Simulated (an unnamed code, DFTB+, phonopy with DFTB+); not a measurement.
**CaSi2 (P6/mmm): cheap methods against DFT phonons**

Aim: how near do cheap force models come to DFT for the phonons of CaSi2 (P6/mmm)?

Program: the unnamed code. Level of theory: DFT LDA, scalar-relativistic, plane waves, PAW (first level). Results are calculated unless marked as measured.

### 1. The structure

Symmetry: P6/mmm, No. 191, hexagonal system. Conventional cell: a = 4.103 Å, b = 4.103 Å, c = 4.211 Å, α = 90.00°, β = 90.00°, γ = 120.00°. Nearest to Ca lie 12 Si at 3.17 Å. Nearest to Si lie 3 Si at 2.37 Å and 6 Ca at 3.17 Å. Farther neighbours are not listed.

### 2. A first look

A cheap run with smearing and empty bands tells whether the crystal has a gap, which sets the smearing width and the k meshes later on.

input.yaml reads:

```yaml
crystal:
  lattice:
    - [4.10270828, 0.0, 0.0]
    - [-2.05135414, 3.5530496, 0.0]
    - [0.0, 0.0, 4.21125]
  atoms:
    - { symbol: Ca, position: [0.0, 0.0, 0.0] }
    - { symbol: Si, position: [0.33333333, 0.66666667, 0.5] }
    - { symbol: Si, position: [0.66666667, 0.33333333, 0.5] }
kpoints:
  mp_grid: { grid: [6, 6, 4] }
hamiltonian:
  xc: lda
scf:
  occupations: { method: gaussian, width: 0.1 }
output:
  forces: true
  stress: true
  eigenvalues: true
```

Command:

```bash
dft run input.yaml --threads 2 --pin off --max-ram 5120MiB --backend cpu --events-out ev --progress --plain --runs-dir out
```

Numbers of over 12 decimals in the logs are rounded to 6 here.

The log of the run:

```text
Engine: dft, x86_64-unknown-linux-gnu
Pseudopotentials: kind: paw
Pseudopotential: Ca, paw, valence charge 10, recommended cutoff 420 eV (normal), Ca.paw
Pseudopotential: Si, paw, valence charge 4, recommended cutoff 420 eV (normal), Si.paw
Functional definition: SPW92
  exchange = slater_x
  correlation = pw_c
Crystal: 3 atoms, lattice volume = 61.388 Å³
Basis set: ecut = 420 eV, 1191 PW (Γ)
Bands: 13, of which v1, the nominal top of the filled ones, is band 9 counted from 1 (8 counted from 0)
Symmetry: 24 space group operations
Space group: P6/mmm (ITA 191), of the structure as read, at distance tolerance 3.9e-5 Å
k-points: 21 of 144
Non-local potential: Ca, projectors of the file, l = 0: 3, l = 1: 2, l = 2: 2
Non-local potential: Si, projectors of the file, l = 0: 2, l = 1: 2, l = 2: 2
PAW form: soft (Blöchl's): semilocal exchange-correlation on the pseudo side does not see the compensation charge
[...]
E_ewald      = -916.403296
  E_core_change = 0.451827  (= ΣΔE_core)
  E_smearing   = -0.011373  (= −TS)
  E_closure    = 0.000000  (closes the sum)
  Σ components = -2991.086070   (vs F -2991.086070, Δ=0.00e0)
--- Forces (eV/Å), atoms counted from 1 ---
  atom   1  Ca     0.00000000     0.00000000     0.00000000
  atom   2  Si    -0.00000000     0.00000000     0.00000000
  atom   3  Si    -0.00000000    -0.00000000     0.00000000
  max |Σ_I F_I| component: 1.11e-16 eV/Å
--- Stress (GPa, compression-positive) ---
       -3.532410       0.000000       0.000000
        0.000000      -3.532410       0.000000
        0.000000       0.000000      -2.988415
  P = ⅓ Tr σ = -3.3511 GPa (-33.511 kbar)
--- Band table (eV; the first three rows and the last of 21) ---
  k-point 0: bands = [... 5 lower, 5.4643, 5.4643, 5.8009, 7.2357, 7.9430, 9.4735, 9.4735, 11.7085]
  k-point 1: bands = [... 5 lower, 3.9937, 5.6754, 5.6754, 7.5073, 8.7342, 8.7342, 9.9903, 11.1401]
  k-point 2: bands = [... 5 lower, 2.8884, 5.9314, 5.9314, 7.8617, 8.2825, 8.2825, 10.2583, 10.2583]
  k-point 20: bands = [... 5 lower, -0.3177, 3.2677, 5.7979, 5.7979, 9.9066, 11.3731, 11.3731, 12.4845]
[key lines of the parts left out:]
SCF converged after 6 iterations
Free energy (F): -2991.086070 eV
Fermi energy:    8.183977 eV
```

Elapsed: 1.3 s, on 2 threads of Intel Xeon Platinum 8488C (Sapphire Rapids), shared host; peak memory 0.34 GiB.

Numbers from this step:

```
pressure          : -3.351 GPa
volume per atom   : 20.46 Å³
gap on the k-mesh : 0 eV
```

No gap opens on this mesh, so smearing is kept; the start stands at -3.4 GPa.

### 3. Relaxation

Harmonic phonons need atoms free of forces, and the cell at zero pressure is wanted, so the reference level first brings cell and atoms to rest.

input.yaml: that of step 2 with these lines changed.

```diff
@@ -10,3 +10,3 @@
 kpoints:
-  mp_grid: { grid: [6, 6, 4] }
+  mp_grid: { grid: [12, 12, 10] }
 hamiltonian:
@@ -19 +19,6 @@
   eigenvalues: true
+relax:
+  adjacent_minimum: "off"
+  f_tol: 0.005
+  max_steps: 80
+  cell: { stress_tol: 0.05 }
```

The log of the run:

```text
[...]
Crystal: 3 atoms, lattice volume = 61.388 Å³
Basis set: ecut = 420 eV, 1191 PW (Γ)
Bands: 13, of which v1, the nominal top of the filled ones, is band 9 counted from 1 (8 counted from 0)
Symmetry: 24 space group operations
[...]
k-points: 114 of 1440
[...]
SCF iter   1: F=—  HF=-2991.070567 eV  |F-HF|=—  |Δ(HF+E_count)|=         —  Δρ=4.68e-3  dr2=2.03e-2  ethr=1.77e-3  ⟨swp⟩=6.5  Hψ=10243  notcnv=0
[...]
SCF iter   7: F=-2991.064380 eV  HF=-2991.064380 eV  |F-HF|=1.21e-9  |Δ(HF+E_count)|=   2.69e-8  Δρ=1.11e-6  dr2=1.44e-9  ethr=5.56e-10  ⟨swp⟩=4.6  Hψ=5785  notcnv=0
SCF 1 converged in 7 iterations: F = -2991.064380 eV  dr2 = 1.44e-9
[...]
relax step   1: F+E_penalty+E_count = -2991.06438041 eV  Δ(F+E_penalty+E_count) = +0.000e0 eV  max|allowed force component| = 2.776e-16 eV/Å  Δτ_max = 0.0000 Å  P = -3.733 GPa  Ω = 61.388 Å³  (7 SCF iters, dr2 threshold 1.00e-7 eV, accepted)
[...]
relax step   2: F+E_penalty+E_count = -2991.10733890 eV  Δ(F+E_penalty+E_count) = -4.296e-2 eV  max|allowed force component| = 1.604e-16 eV/Å  Δτ_max = 0.0000 Å  P = -1.137 GPa  Ω = 58.252 Å³  energy of the carried Pulay correction = +5.388e-4 eV  (5 SCF iters, dr2 threshold 3.00e-7 eV, accepted)
[...]
relax step   4: F+E_penalty+E_count = -2991.11414615 eV  Δ(F+E_penalty+E_count) = -2.296e-5 eV  max|allowed force component| = 2.961e-16 eV/Å  Δτ_max = 0.0000 Å  P = -0.004 GPa  Ω = 57.367 Å³  energy of the carried Pulay correction = +6.942e-4 eV  (4 SCF iters, dr2 threshold 3.07e-8 eV, accepted)
[...]
relax step   5: F+E_penalty+E_count = -2991.11364487 eV  Δ(F+E_penalty+E_count) = +5.013e-4 eV  max|allowed force component| = 3.084e-16 eV/Å  Δτ_max = 0.0000 Å  P = -0.019 GPa  Ω = 57.367 Å³  stress off target by 1.93e-2 GPa  SCF on the basis re-selected at this cell (its energy is not comparable with the rows above)  (5 SCF iters)
basis re-selected at this cell: Δ(F+E_penalty+E_count) = +5.013e-4 eV, ΔP = -0.014 GPa vs the last step (what re-selecting the basis moved, of the pressure what is left beyond the Pulay correction that the steps carried, after the strain that the cell walked since its last selection, with what the two solves' SCF thresholds leave and, on support functions, any second-order correction that the steps lacked; it is no measure of the basis error at this ecutwfc). The dense FFT grid was sized anew with the basis: this SCF ran on 27×27×30 points, the steps before it on 30×30×30, so part of this shift can come from that change (see relax.cell in the input reference). [rest of the remark cut]
SCF converged after 5 iterations
Free energy (F): -2991.113645 eV
[...]
Internal energy: -2991.104451 eV  (E = F + TS)
E sigma→0 (E₀):  -2991.109048 eV
Entropy (-TS):   -0.009194 eV (-3.065 meV/atom)
Fermi energy:    8.891609 eV
[...]
--- Stress (GPa, compression-positive) ---
       -0.018484       0.000000       0.000000
        0.000000      -0.018484       0.000000
        0.000000       0.000000      -0.019349
  P = ⅓ Tr σ = -0.0188 GPa (-0.188 kbar)
--- Band table (eV; the first three rows and the last of 114) ---
  k-point 0: bands = [... 5 lower, 6.0491, 6.0491, 6.4443, 8.3394, 8.5615, 10.2024, 10.2024, 12.5892]
  k-point 1: bands = [... 5 lower, 5.9018, 6.0897, 6.0897, 8.3941, 9.1388, 9.9946, 9.9946, 12.9300]
  k-point 2: bands = [... 5 lower, 4.9799, 6.2023, 6.2023, 8.5493, 9.5923, 9.5923, 10.1717, 12.3026]
  k-point 113: bands = [... 5 lower, 0.1729, 3.7726, 6.4132, 6.4132, 10.7387, 12.3589, 12.3589, 13.2702]
--- Relaxed structure (4 steps of the walk, 4 accepted, 1 SCFs on fresh bases) ---
  F+E_penalty+E_count = -2991.11364487 eV   max|allowed force component| = 3.084e-16 eV/Å   (the final SCF, on the basis selected at the relaxed cell)
  cell:  # Å, volume = 57.3665 Å³
    - [4.010325, 0.0, 0.0]
    - [-2.005163, 3.473044, 0.0]
    - [0.0, 0.0, 4.118780]
  atoms:
    - { symbol: Ca, position: [0, 0, 0.0] }
    - { symbol: Si, position: [0.333333, 0.666667, 0.5] }
    - { symbol: Si, position: [0.666667, 0.333333, 0.5] }
```

Wall time 6.3 s (2 threads); peak memory 0.46 GiB.

Step by step:

```csv
step,energy less that of the first step (eV),largest force component (eV/Å),pressure (GPa),volume (Å³)
1,0.0000,0.0000,-3.73,61.39
2,-0.0430,0.0000,-1.14,58.25
3,-0.0497,0.0000,0.02,57.32
4,-0.0498,0.0000,0.00,57.37
5*,-0.0493,0.0000,-0.02,57.37
```

Relaxation steps marked * repeat the geometry before them on a plane-wave basis chosen anew for their cell, so energy and pressure can jump there.

The run keeps the 24 symmetry operations that it works with, so distortions that break them were not tested.

```csv
"conventional cell, symmetrised",before,after,change
a (Å),4.103,4.010,-2.3 %
b (Å),4.103,4.010,-2.3 %
c (Å),4.211,4.119,-2.2 %
volume (Å³/atom),20.46,19.12,-6.6 %
```

The relaxed structure:

```xyz
3
Lattice="4.0103 0.0000 0.0000 -2.0052 3.4730 0.0000 0.0000 0.0000 4.1188" Properties=species:S:1:pos:R:3 pbc="T T T"
Ca    0.0000    0.0000    0.0000
Si    0.0000    2.3154    2.0594
Si    2.0052    1.1577    2.0594
```

Worked out from the results:

| Item | Value |
| --- | --- |
| pressure | -0.01877 GPa |
| volume per atom | 19.12 Å³ |

### 4. Tight relaxation

Linear response wants forces and stress near zero, so the relaxation is tightened. Mesh or smearing change with it, which can move the cell a little.

input.yaml reads:

```yaml
crystal:
  lattice:
    - [4.0103253276, 0.0, 0.0]
    - [-2.0051626638, 3.4730436111, 0.0]
    - [0.0, 0.0, 4.118780262]
  atoms:
    - { symbol: Ca, position: [0.0, 0.0, 0.0] }
    - { symbol: Si, position: [0.3333333333, 0.6666666667, 0.5] }
    - { symbol: Si, position: [0.6666666667, 0.3333333333, 0.5] }
kpoints:
  mp_grid: { grid: [12, 12, 12] }
hamiltonian:
  xc: lda
scf:
  occupations: { method: methfessel_paxton, width: 0.15 }
output:
  forces: true
  stress: true
  eigenvalues: true
relax:
  adjacent_minimum: "off"
  f_tol: 0.001
  max_steps: 60
  cell: { stress_tol: 0.01 }
```

The log of the run:

```text
[...]
Crystal: 3 atoms, lattice volume = 57.367 Å³
Basis set: ecut = 420 eV, 1117 PW (Γ)
Bands: 13, of which v1, the nominal top of the filled ones, is band 9 counted from 1 (8 counted from 0)
Symmetry: 24 space group operations
[...]
k-points: 133 of 1728
[...]
SCF iter   1: F=—  HF=-2991.115096 eV  |F-HF|=—  |Δ(HF+E_count)|=         —  Δρ=4.95e-3  dr2=2.44e-2  ethr=1.77e-3  ⟨swp⟩=6.4  Hψ=11723  notcnv=0
[...]
SCF iter   7: F=-2991.107688 eV  HF=-2991.107688 eV  |F-HF|=5.17e-10  |Δ(HF+E_count)|=   6.74e-8  S|Δr|=    0.00e0  Δρ=9.01e-7  dr2=7.42e-10  ethr=5.56e-10  ⟨swp⟩=5.6  Hψ=8887  notcnv=0
SCF 1 converged in 7 iterations: F = -2991.107688 eV  dr2 = 7.42e-10
[...]
relax step   1: F+E_penalty+E_count = -2991.10768754 eV  Δ(F+E_penalty+E_count) = +0.000e0 eV  max|allowed force component| = 3.207e-16 eV/Å  Δτ_max = 0.0000 Å  P = -0.109 GPa  Ω = 57.367 Å³  (7 SCF iters, dr2 threshold 1.00e-7 eV, accepted)
[...]
relax step   2: F+E_penalty+E_count = -2991.10776594 eV  Δ(F+E_penalty+E_count) = -7.841e-5 eV  max|allowed force component| = 4.857e-16 eV/Å  Δτ_max = 0.0000 Å  P = -0.071 GPa  Ω = 57.349 Å³  energy of the carried Pulay correction = +4.448e-6 eV  (4 SCF iters, dr2 threshold 8.71e-8 eV, accepted)
[...]
relax step   4: F+E_penalty+E_count = -2991.10780771 eV  Δ(F+E_penalty+E_count) = +1.550e-5 eV  max|allowed force component| = 5.381e-16 eV/Å  Δτ_max = 0.0000 Å  P = +0.005 GPa  Ω = 57.310 Å³  stress off target by 6.17e-3 GPa  SCF on the basis re-selected at this cell (its energy is not comparable with the rows above)  (5 SCF iters)
[...]
SCF converged after 5 iterations
Stability not checked: this state was not tested for a lower state beside it, because cold or Methfessel-Paxton smearing, or corrected tetrahedra, fill the levels in a way that the test cannot read (fill_not_monotonic; see scf.lower_state_search)
Free energy (F): -2991.107808 eV
[...]
Internal energy: -2991.105819 eV  (E = F + TS)
E sigma→0 (E₀):  -2991.107310 eV
Entropy (-TS):   -0.001989 eV (-0.663 meV/atom)
Fermi energy:    8.902450 eV
[...]
--- Stress (GPa, compression-positive) ---
        0.006166       0.000000       0.000000
        0.000000       0.006166       0.000000
        0.000000       0.000000       0.003699
  P = ⅓ Tr σ = 0.0053 GPa (0.053 kbar)
--- Band table (eV; the first three rows and the last of 133) ---
  k-point 0: bands = [... 5 lower, 6.0636, 6.0636, 6.4227, 8.3897, 8.5583, 10.2197, 10.2197, 12.6041]
  k-point 1: bands = [... 5 lower, 6.0257, 6.0915, 6.0915, 8.4275, 8.9807, 10.0699, 10.0699, 12.8464]
  k-point 2: bands = [... 5 lower, 5.2783, 6.1711, 6.1711, 8.5368, 9.7487, 9.7487, 9.8065, 12.5422]
  k-point 132: bands = [... 5 lower, 0.1702, 3.7643, 6.4279, 6.4279, 10.7497, 12.3948, 12.3948, 13.2815]
--- Relaxed structure (3 steps of the walk, 3 accepted, 1 SCFs on fresh bases) ---
[...]
cell:  # Å, volume = 57.3095 Å³
    - [4.003998, 0, 0]
    - [-2.001999, 3.467564, 0]
    - [0, 0, 4.127701]
  atoms:
    - { symbol: Ca, position: [0, 0, 0] }
    - { symbol: Si, position: [0.333333, 0.666667, 0.5] }
    - { symbol: Si, position: [0.666667, 0.333333, 0.5] }
```

Wall time 5.8 s (2 threads); peak memory 0.46 GiB; 11 s of CPU time.

Step by step:

```csv
step,energy less that of the first step (eV),largest force component (eV/Å),pressure (GPa),volume (Å³)
1,0.0000,0.0000,-0.11,57.37
2,-0.0001,0.0000,-0.07,57.35
3,-0.0001,0.0000,0.01,57.31
4*,-0.0001,0.0000,0.01,57.31
```

Relaxation steps marked * repeat the geometry before them on a plane-wave basis chosen anew for their cell, so energy and pressure can jump there.

Forces are held to the 24 operations that the run works with; a distortion that breaks them can't arise in this run.

```csv
"conventional cell, symmetrised",before,after,change
a (Å),4.010,4.004,-0.2 %
b (Å),4.010,4.004,-0.2 %
c (Å),4.119,4.128,+0.2 %
volume (Å³/atom),19.12,19.10,-0.1 %
```

Final coordinates:

```xyz
3
Lattice="4.0040 0.0000 0.0000 -2.0020 3.4676 0.0000 0.0000 0.0000 4.1277" Properties=species:S:1:pos:R:3 pbc="T T T"
Ca    0.0000    0.0000    0.0000
Si    0.0000    2.3117    2.0639
Si    2.0020    1.1559    2.0639
```

Worked out from the results:

| Item | Value |
| --- | --- |
| pressure | 0.005343 GPa |
| volume per atom | 19.10 Å³ |

The pressure is down to 0.005 GPa, small enough for phonons.

[end of part 1 of 3]

[Host names and launcher messages were left out of these logs when they were recorded.]

[Logs are printed without paths, hosts, clocks, repeated set-up lines and the standing remarks that a program may print on its own settings, such as how far it seeks lower states.]

[Hosts, paths, dates, database ids (printed as entryN), source tags and the programs' standing remarks are cut or masked in the printed files.]
